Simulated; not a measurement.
# The complex V_C-V_C in C (Fd-3m) at charge −1, part 2 of 2

Wanted: the geometry of V_C-V_C at charge −1 in C (Fd-3m), and the states that it brings. We take a cell of 128 host atoms with 2 C taken out.

Plane-wave PAW DFT, PBEsol; relaxation and single points of a defect supercell at fixed charge in a uniform background.

So far: Set-up; Relaxation, PBEsol.

## Step 2: Relaxation, PBEsol (continued)

Level of this step: plane-wave PAW DFT, PBEsol; relaxation of all atoms of a defect supercell at fixed charge in a uniform background; PAW set soft_1.

Step by step:

```
step  energy less that of the first step (eV)  largest force component (eV/Å)
   1                                   0.0000                          3.4571
   2                                  -6.2344                          2.0145
   3                                  -7.7892                          0.2342
   4                                  -7.6310                          1.1202
   5                                  -7.8018                          0.0476
   6                                  -7.8023                          0.0160
   7                                  -7.8023                          0.0031
```

Relaxation step 4 was tried and not accepted.

The atoms that moved most (Å, from the sites as typed, ahead of the random displacement):

```csv
atom,dx,dy,dz,length
C84,0.066,0.056,0.056,0.103
C53,-0.056,-0.049,-0.049,0.090
C60,0.056,-0.032,0.036,0.074
C54,0.056,0.036,-0.032,0.074
C77,-0.059,0.026,-0.032,0.072
C83,-0.059,-0.032,0.026,0.072
C89,0.003,0.029,-0.033,0.044
C78,0.003,-0.033,0.029,0.044
```

The largest force component ends at 0.0031 eV/Å, within the tolerance of 0.02 eV/Å. The energy fell by 7.80 eV, counted from the randomly displaced start.

The atoms nearest to the centre after the run:

| atom | distance (Å) |
| --- | --- |
| C83 | 2.001 |
| C77 | 2.001 |
| C60 | 2.006 |
| C54 | 2.006 |
| C53 | 2.017 |
| C84 | 2.030 |
| C89 | 2.585 |
| C78 | 2.585 |
| C59 | 2.591 |
| C48 | 2.591 |
| C52 | 2.611 |
| C46 | 2.611 |
| C82 | 2.615 |
| C76 | 2.615 |
| C85 | 2.616 |
| C91 | 2.616 |

## Step 3: Levels and charges at this geometry

Defect states can disperse in a cell of this size, so the energy is taken again at a 2×2×2 shifted mesh, on the relaxed structure. This run also reports how far each state near the gap is spread, and the spin density at the nuclei.

The sampling is now a 2×2×2 shifted mesh.

qm1_M1.point/input.yaml reads:

```yaml
crystal:
  checkpoint: "../qm1_M1.relax.run"
  host: checkpoint
total_charge: -1
basis:
  ecutwfc: 420
  xc_grid: 2
hamiltonian:
  xc: pbesol
  pseudopotentials: { kind: paw, paw: { folder: soft_1 }, xc_functional: pbe }
kpoints:
  mp_grid: { grid: [2, 2, 2], shift: [0.5, 0.5, 0.5] }
magnetization:
  spin_polarized: true
  initial_magnetization: 1
  spin_locking: { lock_magnetization: hard }
scf:
  occupations: { method: fermi_dirac, width: 0.01 }
  max_iter: 80
output:
  forces: true
  eigenvalues: true
  charged_corrections:
    epsilon: 5.87
    static_epsilon: 5.87
    defect_position: [0.40625, 0.53125, 0.53125]
  eigenstates: { localisation: true }
  populations: true
  efg: {}
  band_densities: [{ bands: [v1, v1] }, { bands: [c1, c1] }]
  write_density: true
  write_potential: true
  volumetric_format: npy
  elf: true
checkpoint:
  read: "../qm1_M1.relax.run"
  write: "../qm1_M1.point.run"
  compress: false
  write_wavefunctions: false
  write_every: 100000
```

Command:

```
$ dft run input.yaml --threads 4 --pin off --max-ram 15073MiB --backend cpu --events-out ev --progress --plain --runs-dir out
```

Numbers of over 12 decimals in the logs are rounded to 6 here.

Log:

```text
[...]
crystal.checkpoint: the structure is that of <dir>, a `relax` run, at its step 7: its result, under pbesol at a charge of -1 e; 126 atoms read, 0 with a starting moment; crystal.structure_sha256 for this input is
[...]
Crystal: 126 atoms, lattice volume = 718.100 Å³
Basis set: ecut = 420 eV, 14163 PW (Γ), exchange–correlation on 144×144×144 points (8 copies of the dense FFT grid, shifted against one another)
Bands: 379, of which v1, the nominal top of the filled ones, is band 253 counted from 1 (252 counted from 0)
Symmetry: 1 space group operations
[...]
k-points: 4 of 8 (time reversal used)
[...]
Stability of the state it starts from, as read at its close in the collinear treatment: not read negative (Ritz values of 1 − χ₀K, real part plus size of imaginary part, from 0.30 to 0.95, by its mixing steps under no symmetry); [...]
Starting moments: Σ|m| = 1 μB on 126 of 126 sites; this step starts from the density that it was given
[...]
iter 1 solved again at ethr=1.17e-5 eV; its pass at ethr=3.10e-3 eV (dr2=5.90e-2 eV) is discarded
[...]
SCF iter  14: F=-31056.264799 eV  HF=-31056.264799 eV  |F-HF|=3.94e-9  |Δ(HF+E_count)|=  8.29e-10  Δρ=3.95e-7 (↑3.73e-7 ↓3.95e-7)  dr2=4.83e-9  dr2_m=3.87e-10  M=1.000 μB ∫|m|=2.191 μB  ethr=3.49e-12  ⟨swp⟩=7.4  Hψ=13717  notcnv=0
SCF 1 converged in 14 iterations: F = -31056.264799 eV  dr2 = 4.83e-9
[...]
SCF converged after 14 iterations
[...]
Magnetization: 1.0000 μB (253.0000 up, 252.0000 down)
Absolute magnetization: 2.1940 μB (∫|ρ↑−ρ↓|, with the PAW one-centre terms)
[...]
Per-site moments (μB) at R_I (Å): [(0.000480374, 0.634788), (-0.000227562, 0.634629), (0.00100467, 0.634690), [... 123 left out ...]
Free energy (F): -31056.264799 eV
[...]
Internal energy: -31056.264672 eV  (E = F + TS)
E sigma→0 (E₀):  -31056.264735 eV
Entropy (-TS):   -0.000128 eV (-0.001 meV/atom)
Fermi energy:    14.839925 (↑ 14.942285, ↓ 14.715942) eV
[...]
--- Forces (eV/Å), atoms counted from 1 ---
  atom   1  C      0.02575445     0.03725999     0.03718407
  atom   2  C     -0.02841626    -0.02825469    -0.02837077
  [... 45 atoms left out ...]
  atom  48  C      0.12825219     0.05344841    -0.07523843
  [... 4 atoms left out ...]
  atom  53  C      0.15828682     0.12057672     0.12040914
  atom  54  C     -0.23597832    -0.02028418     0.12779553
  [... 4 atoms left out ...]
  atom  59  C      0.12843598    -0.07502422     0.05407059
  atom  60  C     -0.23725760     0.12907164    -0.02018820
  [... 16 atoms left out ...]
  atom  77  C      0.14086062    -0.16780650     0.03926084
  atom  78  C     -0.05782708     0.04107412    -0.04067124
  [... 4 atoms left out ...]
  atom  83  C      0.13839596     0.03668843    -0.16796097
  atom  84  C     -0.09863884    -0.07861912    -0.08127598
  [... 4 atoms left out ...]
  atom  89  C     -0.05827153    -0.04052832     0.04123637
  [... 37 atoms left out ...]
  max |Σ_I F_I| component: 1.27e-5 eV/Å
--- PAW observables at the nuclei: V_zz in 10²¹ V/m², potentials from the cell's mean, atoms counted from 1 ---
  [... 94 lines on atoms farther from the defect left out ...]
  atom  48  C  V_zz =    +0.621553   η = 0.7542   by run symmetry: allowed
            electrostatic potential = -419.047763 V   contact ρ = 860.069145 e/Å³   contact ρ_s (e/Å³): all electrons -0.002815, valence -0.005150
  [... 8 lines on atoms farther from the defect left out ...]
  atom  53  C  V_zz =    -0.841781   η = 0.0323   by run symmetry: allowed
[...]
atom  54  C  V_zz =    -0.333947   η = 0.3998   by run symmetry: allowed
[...]
atom  59  C  V_zz =    +0.621468   η = 0.7556   by run symmetry: allowed
[...]
atom  60  C  V_zz =    -0.335083   η = 0.3981   by run symmetry: allowed
[...]
atom  77  C  V_zz =    +0.638874   η = 0.1994   by run symmetry: allowed
[...]
atom  78  C  V_zz =    +0.662588   η = 0.3268   by run symmetry: allowed
[...]
atom  83  C  V_zz =    +0.642826   η = 0.1999   by run symmetry: allowed
[...]
atom  84  C  V_zz =    -0.674832   η = 0.0849   by run symmetry: allowed
[...]
atom  89  C  V_zz =    +0.662661   η = 0.3255   by run symmetry: allowed
[...]
--- Charged-cell corrections in eV (Makov–Payne, q = -1.000 e, ε = 5.870) ---
[...]
E_corr1          = +0.395605  (monopole, q²α_M/2εL)
[...]
--- Band table (eV; the first three rows and the last of 8) ---
[...]
[... further k-points left out ...]
--- Löwdin populations: 126 sites ---
  site symbol       q [e]    m [muB]
     0      C      3.9920     0.0009
     1      C      3.9918    -0.0004
  [... 45 atoms left out ...]
    47      C      3.9791    -0.0074
  [... 4 atoms left out ...]
    52      C      4.0997     0.4200
    53      C      4.0791     0.3459
  [... 4 atoms left out ...]
    58      C      3.9791    -0.0074
    59      C      4.0791     0.3462
  [... 16 atoms left out ...]
    76      C      4.0611     0.0729
    77      C      3.9790     0.0035
  [... 4 atoms left out ...]
    82      C      4.0608     0.0748
    83      C      4.0885    -0.4317
  [... 4 atoms left out ...]
    88      C      3.9790     0.0034
  [... 37 atoms left out ...]
  spilling = 0.003523 (of n_electrons = 505.000000)
--- Band densities, each state counted as filled ---
  window                                       electrons  max residual (eV)  cut levels
  bands: [v1, v1]                    1.000000 + 1.000000             3.1e-4           0
  bands: [c1, c1]                    1.000000 + 1.000000             3.7e-4           0
```

Run time: 5.7 min. Hardware: 4 threads of Arm Neoverse V2, shared host; peak memory 5.4 GiB.

Reading the cycles: dr2 is the Hartree energy of the density residual (eV), the measure of convergence; HF is the Harris–Foulkes estimate of the energy, which meets the free energy F at convergence.

Under PBEsol at a 2×2×2 shifted mesh the largest force component on this structure is 0.24 eV/Å, so it isn't at rest in these settings.

From eigenstates.tsv, first k-point; energies on the run's zero. The participation number counts the atoms that a state is spread over, of 126; bands count from 0.

| spin | band | energy (eV) | occupation | participation | largest share on | share |
| --- | --- | --- | --- | --- | --- | --- |
| down | 246 | 11.994 | 1.00 | 42.0 | C84 | 0.08 |
| down | 247 | 12.203 | 1.00 | 110.6 | C53 | 0.02 |
| down | 248 | 12.690 | 1.00 | 114.9 | C44 | 0.01 |
| down | 249 | 12.745 | 1.00 | 23.3 | C54 | 0.11 |
| down | 250 | 12.944 | 1.00 | 69.8 | C53 | 0.05 |
| down | 251 | 14.566 | 1.00 | 7.1 | C84 | 0.34 |
| down | 252 | 14.958 | 0.00 | 9.1 | C83 | 0.21 |
| down | 253 | 15.660 | 0.00 | 6.4 | C53 | 0.37 |
| down | 254 | 15.969 | 0.00 | 8.5 | C54 | 0.22 |
| down | 255 | 17.774 | 0.00 | 109.2 | C118 | 0.01 |
| down | 256 | 17.805 | 0.00 | 110.7 | C123 | 0.01 |
| up | 247 | 12.182 | 1.00 | 105.3 | C84 | 0.02 |
| up | 248 | 12.476 | 1.00 | 20.6 | C83 | 0.12 |
| up | 249 | 12.661 | 1.00 | 112.8 | C54 | 0.01 |
| up | 250 | 12.899 | 1.00 | 120.1 | C84 | 0.02 |
| up | 251 | 14.535 | 1.00 | 7.0 | C53 | 0.35 |
| up | 252 | 14.560 | 1.00 | 10.7 | C54 | 0.17 |
| up | 253 | 15.457 | 0.00 | 10.0 | C83 | 0.18 |
| up | 254 | 15.466 | 0.00 | 6.2 | C84 | 0.38 |
| up | 255 | 17.769 | 0.00 | 108.9 | C101 | 0.01 |
| up | 256 | 17.797 | 0.00 | 111.2 | C21 | 0.01 |
| up | 257 | 17.800 | 0.00 | 119.5 | C43 | 0.01 |

Löwdin populations of the atoms near the centre, and their excess over far atoms of the same element, which can also hold differences between inequivalent host sites (the log counts sites from 0):

```
atom  distance from the centre (Å)  electrons  excess
 C83                          2.00      4.061   0.069
 C77                          2.00      4.061   0.069
 C60                          2.01      4.079   0.087
 C54                          2.01      4.079   0.087
 C53                          2.02      4.100   0.108
 C84                          2.03      4.089   0.096
 C89                          2.59      3.979  -0.013
 C78                          2.59      3.979  -0.013
```

The largest moments in the atoms' spheres: C84 -0.19, C53 0.19, C60 0.15, C54 0.15, C83 0.03, C77 0.03 μB.

Isotropic hyperfine couplings from the contact spin densities (Fermi contact term with core polarisation, no dipolar part), the largest:

| atom | isotope | distance from the centre (Å) | contact spin density (e/Å³) | A (MHz) |
| --- | --- | --- | --- | --- |
| C53 | 13C | 2.02 | 1.01 | 168.0 |
| C54 | 13C | 2.01 | 0.921 | 153.5 |
| C60 | 13C | 2.01 | 0.921 | 153.5 |
| C84 | 13C | 2.03 | -0.898 | -149.5 |
| C83 | 13C | 2.00 | 0.135 | 22.6 |
| C51 | 13C | 4.05 | 0.133 | 22.2 |
| C45 | 13C | 4.05 | 0.133 | 22.2 |
| C77 | 13C | 2.00 | 0.131 | 21.8 |
| C92 | 13C | 4.05 | -0.127 | -21.1 |
| C86 | 13C | 4.06 | -0.127 | -21.1 |

Spin density in the ac plane at fractional y = 0.531, through the centre, with atoms of C within 0.45 Å of it.

Ten even steps from '0' (-0.35 e/Å³) to '9' (0.40 e/Å³), each cell a mean:
```
5444444544444444444444444444
5444444444444444444444444444
4444444444444444444444444444
4444455444444444444444444444
4444455444444444444444444444
4444455544444444444444444444
4444458975444444444444444444
4444446775444444444444444444
4444444555444444444444444444
4444455444444321334444444444
4444457654444420034444444444
5444458975444443134444444444
4444455775444444444444444444
4444455555444444444444444444
4444444444444455544444444444
4444444444444455544444444444
4444444444444444444444444444
4444444554444444444444444444
4444444454444444444444444444
4444444444444444444444444444
4444444444444444444444444444
4444444444444444444444444444
4444444444444444444444444444
4444444444444444444444444444
```
Columns run along a (10.1 Å), rows up along c (10.1 Å). Atoms in or near the plane, at fractional coordinates: C at (0.00, 0.00), C at (0.06, 0.06), C at (0.00, 0.25), C at (0.06, 0.31), C at (0.00, 0.50), C at (0.07, 0.56), C at (0.00, 0.75), C at (0.06, 0.81), C at (0.25, 0.00), C at (0.31, 0.06), C at (0.25, 0.25), C at (0.31, 0.31), C at (0.25, 0.50), C at (0.25, 0.76) and more.

ELF of down spins in the ac plane at fractional y = 0.531, through the centre, with atoms of C within 0.45 Å of it. It is the smooth field of the valence electrons, not physical close to the nuclei.

Ten even steps from '0' (0.04) to '9' (0.90), each cell a mean:
```
3664574366457436645743664574
9961027996202799610379962027
8974115898401589841148984114
7547646754654675365457546545
9737976973797798379879737987
6987993698798369779836987983
3664685377556436645643764574
9962136666203799620279962027
8984103565102689751148984114
7546644453102796366457446645
9737986653100599669879837987
6977994464100148989836987983
4764674465100122455644764564
9962137997201565201379961027
8984015898411588741158984115
7446535743664685476467446646
9737987973798797279879837987
6987983698798369769836977983
4764574466456447756744764564
9962027996203798621369961037
8984115898411589831148984115
7446646754654675465457446646
9737987973798797379879737987
6987983698798369879836987983
```
Columns run along a (10.1 Å), rows up along c (10.1 Å). Atoms in or near the plane, at fractional coordinates: C at (0.00, 0.00), C at (0.06, 0.06), C at (0.00, 0.25), C at (0.06, 0.31), C at (0.00, 0.50), C at (0.07, 0.56), C at (0.00, 0.75), C at (0.06, 0.81), C at (0.25, 0.00), C at (0.31, 0.06), C at (0.25, 0.25), C at (0.31, 0.31), C at (0.25, 0.50), C at (0.25, 0.76) and more.

ELF in the ac plane at fractional y = 0.531, through the centre, with atoms of C within 0.45 Å of it. It is the smooth field of the valence electrons, not physical close to the nuclei.

Ten even steps from '0' (0.03) to '9' (0.90), each cell a mean:
```
3664574466457446645743764575
9962027996203799620379962037
8974115898411589841158984114
7547656754654675466457546645
9737976973798798379879737987
6987983698798369779846987983
3764586587457446645743764574
9962137897313799620379962027
8984102576301699841148984114
7546654322101686366457546645
9737988852000488579879737987
6977985786100147889836987983
4764674587200223446644764574
9962137997301576311379962137
8984115898411688741158984115
7446535744664685576467446646
9737987973798797279879837987
6987983698798469769836987983
4764574477457447756754764574
9962037996203798621369962037
8984115898411589831148984115
7446646754654675465457546646
9737987973798797379879837987
6987983698798369879846987983
```
Columns run along a (10.1 Å), rows up along c (10.1 Å). Atoms in or near the plane, at fractional coordinates: C at (0.00, 0.00), C at (0.06, 0.06), C at (0.00, 0.25), C at (0.06, 0.31), C at (0.00, 0.50), C at (0.07, 0.56), C at (0.00, 0.75), C at (0.06, 0.81), C at (0.25, 0.00), C at (0.31, 0.06), C at (0.25, 0.25), C at (0.31, 0.31), C at (0.25, 0.50), C at (0.25, 0.76) and more.

From the caveats of place-levels on the PBEsol run of this state at a 2×2×2 shifted mesh, each cut to its opening words:

- charge −1 (1 μB): it parts from the run at its places by a charge that spreads by about 1.6 Å along one vector (1.4 Å or more is wide), by its potential at epsilon 5.87, taken [...]
- charge −1 (1 μB): its moments are held at its close (magnetization.spin_locking), by a field of 0.044 eV a Bohr magneton, and its energy and levels are of the state that this [...]

## Step 4: What came out

```json
{"charge": "−1", "total moment": "1.00 μB, locked in the input", "energy gained in the first finished relaxation of this state as set up": "7.80 eV, from the randomly displaced start", "largest displacement from the ideal sites": "0.10 Å", "atoms nearest to the centre": "C 2.00, C 2.00, C 2.01, C 2.01, C 2.02, C 2.03 Å", "correction by place-levels, image charge and alignment (PBEsol)": "0.71 eV", "states at the filling edge": "highest filled above lowest empty"}
```

**Reading.** At charge −1 the cell relaxes by 7.80 eV from its start (a figure that depends in part on that start) in its first finished relaxation; after the last one (PBEsol) atoms stand up to 0.10 Å from the ideal sites. place-levels (PBEsol) holds charge −1 at 1 μB, and puts (0/−1) at 1.83 eV and (−1/−2) at 2.98 eV above the valence top, with a gap of 4.02 eV. The energy fell by 7.802 eV from the randomly displaced start; against the sites as typed, C84 ends farthest off, by 0.10 Å. Against a neutral run at the same places, place-levels reads the difference in charge as wide (1.55 Å where it is widest against the cell, wide from 1.42 Å); the carrier so read can be that of either run. Under PBEsol at a 2×2×2 shifted mesh, the highest filled level lies above the lowest empty one, over k-points or spin channels, under a smearing of 0.01 eV. What this leaves open: PBEsol makes the gap too small and tends to spread out bound carriers; force components of up to 0.24 eV/Å remain in a run at the final settings.

[Logs are printed without paths, hosts, clocks, repeated set-up lines and the standing remarks that a program may print on its own settings, such as how far it seeks lower states.]

[Hosts, paths, dates, database ids (printed as entryN), source tags and the programs' standing remarks are cut or masked in the printed files.]

[A defect's name tells the site on which it was built; relaxed atoms can leave that site.]

[For some hosts the program warned that the k-mesh of the response run may be too coarse for force constants and the static dielectric constant; such warnings are not shown here.]
